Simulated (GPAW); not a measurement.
# Sn K ELNES/XANES of Sn (Immm) from DFT, part 2 of 2

What does one-electron theory with a core hole give for the Sn K edge of Sn (Immm)?

GPAW 26.7.0; X-ray absorption from dipole matrix elements to empty bands, plane-wave PAW LDA.

So far. Step 2 (Ground state of the crystal): The mesh shows no gap, so the system is treated as a metal and the core electron is put at the Fermi level (neutral cell). Step 3 (Spectrum without a core hole, Sn atom 1): Main maxima below 28 eV (height): 4.0 eV (1.26) and 19.4 eV (1.05). A K edge sees empty p states on the absorber.

This is not the structure that Sn takes at ambient pressure and room temperature (diamond type or space group No. 141); it is a model or a phase of other conditions.

### Step 5. Spectrum with XCH, Sn atom 1

The holes are 6.8 Å apart. In GPAW the data set carries the hole's charge, so charge=0 means a charged cell and charge=-1 a neutral one. The excited electron is kept in the cell, where it fills the lowest empty states and screens the hole. After the field has converged, empty bands are computed with the density fixed and the dipole matrix elements are summed.

File xas.py:

```python
import numpy as np
from ase import Atoms
from ase.parallel import parprint, paropen
from gpaw import GPAW, PW, FermiDirac, Mixer, MixerDif, setup_paths
from gpaw.test import gen
setup_paths.insert(0, '.')
gen('Sn', name='fch1s', xcname='LDA', corehole=(1, 0, 1), write_xml=True)
from gpaw.mpi import world
world.barrier()

atoms = Atoms('Sn8',
    cell=[[-3.453078, 3.551094, 4.676684],
     [3.453078, -3.551094, 4.676684],
     [3.453078, 3.551094, -4.676684]],
    scaled_positions=[[0, 0, 0],
     [0, 0, 0.5],
     [0, 0.5, 0],
     [0.5, 0, 0],
     [0, 0.5, 0.5],
     [0.5, 0, 0.5],
     [0.5, 0.5, 0],
     [0.5, 0.5, 0.5]],
    pbc=True)
atoms.calc = calc = GPAW(legacy_gpaw=True, mode=PW(430), xc='LDA', setups={0: 'fch1s'},
    kpts={'size': (4, 4, 4), 'gamma': True}, occupations=FermiDirac(0.1),
    charge=-1, mixer=Mixer(0.1, 5, 50), maxiter=150,
    convergence={'density': 0.0001}, txt='scf.txt')
energy = atoms.get_potential_energy() + calc.get_reference_energy()
ef = calc.get_fermi_level()
out = dict(energy=energy, fermi=ef, forces=atoms.get_forces().tolist())
parprint(f'all-electron energy {energy:.4f} eV, Fermi level {ef:.4f} eV')
ev = np.array([[calc.get_eigenvalues(k, s) for k in range(len(calc.get_ibz_k_points()))] for s in range(calc.get_number_of_spins())])
out['homo'], out['lumo'], out['counts'] = ev[ev < ef].max(), ev[ev > ef].min(), sorted(set((ev < ef).sum((0, 2)).tolist()))
out['filled'] = (ev[:, 0] < ef).sum(1).tolist()

from ase.units import Ha
from gpaw.xas import dipole_matrix_elements
nb = int(calc.get_number_of_electrons() / 2) + 139
top, nb = nb, nb + 8 + nb // 12
nscf = calc.fixed_density(kpts={'size': (4, 4, 4), 'gamma': True}, nbands=nb,
    convergence={'bands': top, 'eigenstates': 1e-5}, maxiter=60, txt='nscf.txt')
cell = atoms.cell.array
ops = [cell.T @ U.T @ np.linalg.inv(cell.T) for U in nscf.wfs.kd.symmetry.op_scc]
E = np.arange(-6, 34, 0.1)
fwhm = np.interp(E, [4, 25], [8.49, 8.49])
Y, X, zero, highest = 0, 0, 1e9, 1e9
for spin in range(nscf.get_number_of_spins()):
    wfs = nscf.wfs
    A = dipole_matrix_elements(wfs.setups[0])
    eps = np.zeros((wfs.kd.nibzkpts, nb))
    d = np.zeros((3, A.shape[1], wfs.kd.nibzkpts, nb), complex)
    for kpt in wfs.kpt_u:
        if kpt.s == spin and 0 in kpt.P_ani:
            eps[kpt.k] = kpt.eps_n * Ha
            d[:, :, kpt.k] = (kpt.weight * wfs.nspins / 2) ** 0.5 * np.inner(A, kpt.P_ani[0])
    world.sum(eps)
    world.sum(d)
    T = np.einsum('amkn,bmkn->abkn', d, d.conj()).real
    T = sum(np.einsum('ai,ijkn,bj->abkn', R, T, R) for R in ops) / len(ops)
    empty = eps > ef
    zero, highest = min(zero, eps[empty].min()), min(highest, eps[:, top - 1].min())
    lines = [(eps, T, empty)] if spin == 0 else lines + [(eps, T, empty)]
for eps, T, empty in lines:
    f = np.einsum('aakn->akn', T).reshape(3, -1)
    x = eps.ravel() - zero
    w = np.interp(x, E, fwhm) / 2.35482
    g = np.exp(-0.5 * ((E[:, None] - x) / w) ** 2) / (w * (2 * np.pi) ** 0.5)
    Y = Y + (f * empty.ravel()) @ g.T
    X = X + (f * ~empty.ravel()) @ g.T
out.update(E=E.round(2).tolist(), xas=Y.tolist(), xes=X.tolist(), zero=zero, valid=highest - zero, nk=len(eps), nb=nb)
for i in range(0, len(E), 10):
    parprint(f'{E[i]:7.2f}', *(f'{v:10.3e}' for v in Y[:, i]))
import json
with paropen('out.json', 'w') as f:
    json.dump(out, f)
```

The run is started by

```console
$ OMP_NUM_THREADS=1 mpirun -n 4 gpaw python xas.py
```

Numbers of over 12 decimals in the logs are rounded to 6 here.

The log of the run:

```text
Input parameters:
  charge: -1
  convergence: {density: 0.0001}
  kpts: {gamma: True,
         size: (4, 4, 4)}
  maxiter: 150
  mixer: {backend: pulay,
          beta: 0.1,
          method: separate,
          nmaxold: 5,
          weight: 50}
  mode: {ecut: 430.0,
         name: pw}
  occupations: {fixmagmom: False,
                name: fermi-dirac,
                width: 0.1}
  setups: {0: fch1s}

Initialize ...

[... PAW data sets ...]

Reference energy: -1313660.176766  # eV

Spin-paired calculation

[... convergence settings ...]
Symmetries present (total): 8
  [... symmetry matrices ...]

64 k-points: 4 x 4 x 4 Monkhorst-Pack grid + [1/8,1/8,1/8]
18 k-points in the irreducible part of the Brillouin zone
       k-points in crystal coordinates                weights
   0:     0.00000000    0.00000000    0.00000000          1/64
   1:     0.25000000   -0.25000000   -0.25000000          2/64
   2:     0.25000000   -0.25000000    0.00000000          4/64
   3:     0.25000000   -0.25000000    0.25000000          2/64
   4:     0.25000000    0.00000000   -0.25000000          4/64
   5:     0.25000000    0.00000000    0.00000000          4/64
   6:     0.25000000    0.25000000   -0.25000000          2/64
   7:     0.25000000    0.25000000    0.25000000          2/64
   8:     0.50000000    0.00000000    0.00000000          2/64
   9:     0.50000000    0.00000000    0.25000000          8/64
          ...
  17:     0.50000000    0.50000000    0.50000000          1/64

Wave functions: Plane wave expansion
  Cutoff energy: 430.000 eV
  Number of coefficients (min, max): 4612, 4664
  Pulay-stress correction: 0.000000 eV/Ang^3 (de/decut=0.000000)
  Using FFTW library
  Wavefunction extrapolation:
    Improved wavefunction reuse through dual PAW basis

Occupation numbers: Fermi-Dirac:
  width: 0.1000  # eV

Eigensolver
   Davidson(niter=2)

Densities:
  Coarse grid: 35*35*35 grid
  Fine grid: 70*70*70 grid
  Total Charge: 0.000000

Density mixing:
  Method: separate
  Backend: pulay
  Linear mixing parameter: 0.1
  old densities: 5
  Width of damping distribution: 1.1
  Damping of long wavelength oscillations: 50

[... Hamiltonian set-up ...]
Number of atoms: 8
Number of atomic orbitals: 72
Number of bands in calculation: 72
Number of valence electrons: 113
Bands to converge: occupied

... initialized

Initializing position-dependent things.

Density initialized from atomic densities
Creating initial wave functions:
  72 bands from LCAO basis set

             Sn

          Sn      Sn

               SSn

             Sn      Sn

                  Sn

Atomic positions and initial magnetic moments

Positions:
   0 Sn     0.000000    0.000000    0.000000    ( 0.0000,  0.0000,  0.0000)
   1 Sn     1.726539    1.775547   -2.338342    ( 0.0000,  0.0000,  0.0000)
   2 Sn     1.726539   -1.775547    2.338342    ( 0.0000,  0.0000,  0.0000)
   3 Sn    -1.726539    1.775547    2.338342    ( 0.0000,  0.0000,  0.0000)
   4 Sn     3.453078    0.000000    0.000000    ( 0.0000,  0.0000,  0.0000)
   5 Sn     0.000000    3.551094    0.000000    ( 0.0000,  0.0000,  0.0000)
   6 Sn     0.000000    0.000000    4.676684    ( 0.0000,  0.0000,  0.0000)
   7 Sn     1.726539    1.775547    2.338342    ( 0.0000,  0.0000,  0.0000)

Unit cell:
           periodic     x           y           z      points  spacing
  1. axis:    yes   -3.453078    3.551094    4.676684    35     0.1616
  2. axis:    yes    3.453078   -3.551094    4.676684    35     0.1587
  3. axis:    yes    3.453078    3.551094   -4.676684    35     0.1415

  Lengths:   6.812150   6.812150   6.812150
  Angles:  119.084898 117.162588  93.289317

Effective grid spacing dv^(1/3) = 0.1749

iter:   1   -47.543254
iter:   2   -46.285397   -1.61  -1.42
iter:   3   -45.384389   -2.11  -1.55
iter:   4   -45.297222   -3.27  -1.81
iter:   5   -45.259666   -2.69  -1.95
iter:   6   -45.241437c  -4.29  -2.58
iter:   7   -45.234905c  -4.23  -2.88
iter:   8   -45.234382c  -5.02  -3.09
iter:   9   -45.234087c  -5.24  -3.38
iter:  10   -45.234099c  -6.07  -3.59
iter:  11   -45.234097c  -6.58  -3.57
iter:  12   -45.234043c  -7.08  -3.58
iter:  13   -45.234046c  -6.61  -4.08c
iter:  14   -45.234052c  -7.08  -4.19c
iter:  15   -45.234052c  -8.87c -4.55c

Converged after 15 iterations.

Dipole moment: (-0.000000, -0.000000, 0.000000) |e|*Ang

Energy contributions relative to reference atoms: (reference = -1313660.176766)

Kinetic:        +25.218105
Potential:      -31.032812
External:        +0.000000
XC:             -39.994016
Entropy (-ST):   -0.154709
Local:           +0.652026
SIC:             +0.000000
--------------------------
Free energy:    -45.311407
Extrapolated:   -45.234052

Showing only first 2 kpts
 Kpt  Band  Eigenvalues  Occupancy
  0    54      3.23880    2.00000
  0    55      7.35510    0.00044
  0    56      7.93599    0.00000
  0    57      7.99870    0.00000

  1    54      5.37656    1.99998
  1    55      5.49544    1.99992
  1    56      7.00223    0.01477
[...]
Fermi level: 6.51214

No gap
No difference between direct/indirect transitions

Forces in eV/Ang:
  0 Sn    0.00000    0.00000    0.00000
  1 Sn   -0.00000   -0.00000    0.00000
  2 Sn    0.00000   -0.00000    0.00000
  3 Sn    0.00000    0.00000    0.00000
  4 Sn    0.00000    0.00000    0.00000
  5 Sn    0.00000    0.00000    0.00000
  6 Sn    0.00000    0.00000    0.00000
  7 Sn    0.00000   -0.00000    0.00000
Scalar-relativistic atomic LDA calculation for Sn (Tin, Z=50)
Core hole in 1s state (1s occupation: 1.0)
750 radial gridpoints.
|------------------------------------------------|
|------------------------------------------------|
[... the atom generator's iteration count ...]

Energy contributions:
-------------------------
Kinetic:    +5276.056261
XC:          -143.890541
Potential: -10225.661103
-------------------------
Total:      -5093.495383

state      eigenvalue         ekin         rmax
-----------------------------------------------
1s^1.0 : -1088.196241  1367.904766        0.019
2s^2.0 :  -167.334963   290.036643        0.105
2p^6.0 :  -152.111082   277.465433        0.083
3s^2.0 :   -33.069662    83.401320        0.303
3p^6.0 :   -27.833859    78.099019        0.294
3d^10.0:   -19.332510    71.560928        0.244
4s^2.0 :    -5.688765    22.953194        0.727
4p^6.0 :    -4.044466    19.741147        0.763
4d^10.0:    -1.556882    13.630167        0.846
5s^2.0 :    -0.761474     3.525616        1.879
5p^2.0 :    -0.450294     2.286700        2.241
-----------------------------------------------
(units: Bohr and Hartree)

Generating PAW setup
Kinetic energy of the core from tauc = 5260.686108729569
Cutoffs:
rc(s)=2.270
rc(p)=2.400
rc(d)=2.240
rc(vbar)=2.250
rc(comp)=2.260
rc(nct)=2.400

Kinetic energy of the core states: 5128.129960
Charge: 1.0
Core electrons: 35.0
Valence electrons: 14.0
Pseudo-core charge: 0.221958
Shape function alpha=1.958
Pseudo-electron charge 6.372038
state    eigenvalue         norm
--------------------------------
5s(2) :    -0.761474     1.228420
*s    :     0.238526
5p(2) :    -0.450294     1.048618
*p    :     0.549706
4d(10):    -1.556882     0.159600
*d    :    -0.556882
--------------------------------

Diagonalizing with gridspacing h=0.050

state   all-electron     PAW
-------------------------------
5s:      -0.761474    -0.762236
5p:      -0.450294    -0.451667
4d:      -1.556882    -1.557625
*f:                   -0.025424
-------------------------------
all-electron energy -1313705.4108 eV, Fermi level 6.5121 eV
[...]
31.00  1.314e-08  1.333e-08  1.295e-08
  32.00  1.287e-08  1.310e-08  1.267e-08
  33.00  1.251e-08  1.280e-08  1.224e-08
```

The job ended after 2 min (4 MPI ranks of Intel Xeon 6975P-C (Granite Rapids), shared host; peak memory 0.45 GiB).

The Sn K spectrum, Sn atom 1, excited-electron core hole (neutral cell) (energy from the lowest empty level; intensity scaled to a mean of 1 over the first 20 eV; polarised curves are means over the symmetry-equivalent atoms):

```tsv
E (eV)	isotropic	ε ∥ x	ε ∥ y	ε ∥ z
-2.0	0.59	0.59	0.58	0.59
-1.5	0.68	0.69	0.67	0.67
-1.0	0.77	0.78	0.76	0.76
-0.5	0.86	0.87	0.84	0.85
0.0	0.94	0.95	0.93	0.94
0.5	1.02	1.03	1.00	1.02
1.0	1.09	1.10	1.07	1.09
1.5	1.14	1.16	1.13	1.15
2.0	1.19	1.20	1.17	1.19
2.5	1.22	1.23	1.19	1.22
3.0	1.23	1.24	1.21	1.24
3.5	1.23	1.24	1.21	1.24
4.0	1.22	1.23	1.19	1.23
4.5	1.19	1.20	1.17	1.21
5.0	1.16	1.16	1.13	1.18
5.5	1.12	1.12	1.09	1.14
6.0	1.07	1.08	1.05	1.09
6.5	1.03	1.03	1.00	1.05
7.0	0.98	0.98	0.96	1.00
7.5	0.94	0.94	0.92	0.96
8.0	0.90	0.90	0.88	0.91
8.5	0.86	0.86	0.85	0.88
9.0	0.84	0.83	0.83	0.85
9.5	0.82	0.81	0.82	0.82
10.0	0.80	0.80	0.81	0.80
10.5	0.80	0.79	0.81	0.79
11.0	0.80	0.79	0.81	0.79
11.5	0.80	0.80	0.82	0.79
12.0	0.82	0.81	0.84	0.79
12.5	0.83	0.83	0.86	0.81
13.0	0.85	0.85	0.88	0.82
13.5	0.88	0.87	0.91	0.85
14.0	0.90	0.90	0.94	0.87
14.5	0.93	0.93	0.96	0.90
15.0	0.96	0.96	0.99	0.93
15.5	0.98	0.98	1.01	0.96
16.0	1.01	1.01	1.03	0.99
16.5	1.03	1.03	1.04	1.01
17.0	1.05	1.05	1.06	1.04
17.5	1.06	1.07	1.06	1.06
18.0	1.07	1.07	1.06	1.07
18.5	1.07	1.08	1.06	1.08
19.0	1.07	1.07	1.05	1.09
19.5	1.06	1.07	1.03	1.08
20.0	1.05	1.05	1.01	1.08
20.5	1.03	1.03	0.99	1.06
21.0	1.01	1.01	0.97	1.04
21.5	0.98	0.98	0.94	1.02
22.0	0.96	0.96	0.92	0.99
22.5	0.93	0.93	0.90	0.96
23.0	0.91	0.91	0.88	0.93
23.5	0.88	0.88	0.86	0.91
24.0	0.86	0.86	0.85	0.88
24.5	0.85	0.85	0.83	0.86
25.0	0.83	0.83	0.83	0.84
25.5	0.82	0.82	0.82	0.82
26.0	0.81	0.82	0.82	0.81
26.5	0.81	0.81	0.82	0.80
27.0	0.81	0.81	0.82	0.80
27.5	0.80	0.81	0.82	0.79
28.0	0.80	0.80	0.82	0.79
28.5	0.80	0.80	0.81	0.79
29.0	0.80	0.80	0.81	0.79
29.5	0.80	0.80	0.81	0.79
30.0	0.80	0.80	0.81	0.78
30.5	0.79	0.79	0.80	0.78
31.0	0.78	0.78	0.80	0.77
31.5	0.78	0.78	0.79	0.77
```

Main maxima below 27 eV (height): 3.2 eV (1.23) and 18.4 eV (1.07). 

### Step 6. Spectrum with FCH, Sn atom 1

The holes are 6.8 Å apart. In GPAW the data set carries the hole's charge, so charge=0 means a charged cell and charge=-1 a neutral one. The excited electron is left out and a uniform background balances the charge. After the field has converged, empty bands are computed with the density fixed and the dipole matrix elements are summed.

Changed against the first core-hole run: core hole to FCH.

xas.py: that of step 5 with these lines changed.

```diff
@@ -25,3 +25,3 @@
     kpts={'size': (4, 4, 4), 'gamma': True}, occupations=FermiDirac(0.1),
-    charge=-1, mixer=Mixer(0.1, 5, 50), maxiter=150,
+    charge=0, mixer=Mixer(0.1, 5, 50), maxiter=150,
     convergence={'density': 0.0001}, txt='scf.txt')
```

The log of the run:

```text
Input parameters:
  convergence: {density: 0.0001}
  kpts: {gamma: True,
         size: (4, 4, 4)}
  maxiter: 150
  mixer: {backend: pulay,
          beta: 0.1,
          method: separate,
          nmaxold: 5,
          weight: 50}
  mode: {ecut: 430.0,
         name: pw}
  occupations: {fixmagmom: False,
                name: fermi-dirac,
                width: 0.1}
  setups: {0: fch1s}

Initialize ...

[...]
*d    :    -0.556882
--------------------------------

Diagonalizing with gridspacing h=0.050

state   all-electron     PAW
-------------------------------
5s:      -0.761474    -0.762236
5p:      -0.450294    -0.451667
4d:      -1.556882    -1.557625
*f:                   -0.025424
-------------------------------
all-electron energy -1313711.8512 eV, Fermi level 6.3517 eV
[...]
32.00  1.288e-08  1.310e-08  1.272e-08
  33.00  1.250e-08  1.279e-08  1.231e-08
[key lines of the parts left out:]
Converged after 15 iterations.
Dipole moment: (-0.000000, -0.000000, 0.000000) |e|*Ang
Free energy:    -51.745149
Fermi level: 6.35169
```

Run time: 1.9 min. Hardware: 4 MPI ranks; peak memory 0.45 GiB; 7.5 min of CPU time.

```tsv
E (eV)	first run	this run
-2.0	0.59	0.58
-1.0	0.77	0.76
0.0	0.94	0.94
1.0	1.09	1.09
2.0	1.19	1.20
3.0	1.23	1.25
4.0	1.22	1.24
5.0	1.16	1.18
6.0	1.07	1.10
7.0	0.98	1.00
8.0	0.90	0.91
9.0	0.84	0.84
10.0	0.80	0.80
11.0	0.80	0.79
12.0	0.82	0.80
13.0	0.85	0.83
14.0	0.90	0.88
15.0	0.96	0.93
16.0	1.01	0.99
17.0	1.05	1.03
18.0	1.07	1.06
19.0	1.07	1.06
20.0	1.05	1.04
21.0	1.01	1.01
22.0	0.96	0.96
23.0	0.91	0.91
24.0	0.86	0.86
25.0	0.83	0.83
26.0	0.81	0.81
27.0	0.81	0.80
28.0	0.80	0.80
29.0	0.80	0.79
30.0	0.80	0.79
31.0	0.78	0.78
```

Against the first run the r.m.s. difference is 1 %. The highest intensity below 24 eV goes from 3.2 eV (1.23) to 3.4 eV (1.25).

The photon energy of the zero moves by -0.09 eV.

### Step 7. What the core hole does

Both curves are counted from their own zero, so only the shift of weight within the empty states shows.

```tsv
E (eV)	no hole	XCH
-2.0	0.49	0.59
-1.0	0.66	0.77
0.0	0.84	0.94
1.0	1.00	1.09
2.0	1.14	1.19
3.0	1.23	1.23
4.0	1.26	1.22
5.0	1.24	1.16
6.0	1.18	1.07
7.0	1.09	0.98
8.0	0.99	0.90
9.0	0.91	0.84
10.0	0.85	0.80
11.0	0.81	0.80
12.0	0.80	0.82
13.0	0.81	0.85
14.0	0.84	0.90
15.0	0.89	0.96
16.0	0.94	1.01
17.0	0.99	1.05
18.0	1.03	1.07
19.0	1.05	1.07
20.0	1.05	1.05
21.0	1.03	1.01
22.0	0.99	0.96
23.0	0.94	0.91
24.0	0.90	0.86
25.0	0.86	0.83
26.0	0.83	0.81
27.0	0.81	0.81
28.0	0.80	0.80
29.0	0.79	0.80
30.0	0.77	0.80
31.0	0.76	0.78
```

With each curve scaled to its own mean, the area from −2 to 6 eV with the hole is 8.4 against 8.2, and the centre of weight from −1 to 20 eV moves by +0.1 eV (first and strongest maxima below 20 eV: 4.0 eV (1.26) and 19.4 eV (1.05) without the hole, 3.2 eV (1.23) and 18.4 eV (1.07) with it), a small effect on these measures.

### Step 8. What came out

```json
{
 "absorber and edge": "Sn K, atom 1 of the ground-state input (counted from 1)",
 "surroundings": "8 Sn at 3.41 Å, 2 Sn at 3.45 Å and 2 Sn at 3.55 Å (distorted cuboctahedral, site symmetry mmm)",
 "highest intensity below 24 eV": "3.2 eV above the zero, height 1.23"
}
```

The Sn K edge of atom 1, with 8 Sn at 3.41 Å, 2 Sn at 3.45 Å and 2 Sn at 3.55 Å (distorted cuboctahedral, site symmetry mmm), has its highest intensity of the first 24 eV at 3.2 eV above the zero, 1.2 times the mean level of the first 20 eV (Gaussian full width 8.49 eV). With each curve scaled to its own mean, the area from −2 to 6 eV with the hole is 8.4 against 8.2, and the centre of weight from −1 to 20 eV moves by +0.1 eV (first and strongest maxima below 20 eV: 4.0 eV (1.26) and 19.4 eV (1.05) without the hole, 3.2 eV (1.23) and 18.4 eV (1.07) with it), a small effect on these measures. Changing the core hole to FCH alters the shape by 1 % r.m.s., so the result is insensitive to this choice. The script folds with a Gaussian, whereas the core hole's own line is a Lorentzian, so the onset is too steep and the first peak too high. The structure is a computed Materials Project entry and may be a hypothetical form.

[Banner, clock and machine lines of the logs are left out without a mark of their own.]

[Logs are printed without paths, hosts, clocks, repeated set-up lines and the standing remarks that a program may print on its own settings, such as how far it seeks lower states.]

[Hosts, paths, dates, database ids (printed as entryN), source tags and the programs' standing remarks are cut or masked in the printed files.]

[Lists of maxima count a maximum above −3 eV only where it reaches 4 % of the highest in the window and stands out from its surroundings by 2 % of it (1.5 % where it reaches 55 %); shoulders and weaker maxima are passed over, and of the rest the first, up to two pre-edge ones and the few strongest are named.]
